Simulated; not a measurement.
Consider Mn3CuN, space group Pm-3m.

Symmetry: Pm-3m, No. 221, cubic system. Conventional cell: a = 3.829 Å, b = 3.829 Å, c = 3.829 Å, α = 90.00°, β = 90.00°, γ = 90.00°. Nearest to Mn lie 2 N at 1.91 Å. Nearest to Cu lie 12 Mn at 2.71 Å. Nearest to N lie 6 Mn at 1.91 Å. Farther neighbours and most contacts between anions are not listed.

```
Mn Cu N
1.0
     3.82885    0.00000    0.00000
     0.00000    3.82885    0.00000
     0.00000    0.00000    3.82885
Mn Cu N
3 1 1
Direct
  0.00000 0.50000 0.50000
  0.50000 0.50000 0.00000
  0.50000 0.00000 0.50000
  0.00000 0.00000 0.00000
  0.50000 0.50000 0.50000
```

Level of theory: LDA; plane-wave spin-polarised DFT, collinear, default PAW files, self-consistent single point. Run with cutoff 420 eV, 10×10×10 k-mesh, Fermi-Dirac occupations, smearing width 0.15 eV, initial order ferro +++, supercell matrix ([1, 0, 0], [0, 1, 0], [0, 0, 1]), start orbitals atoms, PAW set soft 2, starting moments 3.5 3.5 3.5 0 0 μB. The run is spin-polarised. Functional: LDA. The cell is a computed entry of a database, at its computed volume; whether it is the phase that this substance takes at low temperature was not checked, so the results belong to this structure alone.

In doubt: warnings of the run leave room for a lower electronic state, so energies may not be the lowest and differences between runs may mislead.

Q: Give the site moment at this level of theory.

The site moments add up to 5.16 μB, near the cell's 5.93 μB; the rest lies between the atoms. Symmetry leaves 3 kinds of site among the 5 atoms, and equivalent atoms carry values of equal size. Of the site moment by atom, the largest in size is 1.70 μB, on Mn1.

Site moment by atom:

| atom | site moment (μB) |
| --- | --- |
| Mn1 | 1.70 |
| Mn2 | 1.70 |
| Mn3 | 1.70 |
| Cu4 | 0.16 |
| N5 | -0.09 |

Measured cost: 8.1 s on 4 threads of AMD EPYC 7B13 (Zen 3), shared host (SCF, LDA, spin-polarised, Mn3CuN, 5 atoms, k-mesh 10×10×10, cutoff 420 eV).

[Logs and program files are shortened in this print: banners, set-up blocks, solver, clock and traceback lines can be left out without a mark of their own.]

[Logs are printed without paths, hosts, clocks, repeated set-up lines and the standing remarks that a program may print on its own settings, such as how far it seeks lower states.]

[Hosts, paths, dates, database ids (printed as entryN), source tags and the programs' standing remarks are cut or masked in the printed files.]

[Where a cell is said to come from a database of computed structures, the database is the Materials Project.]
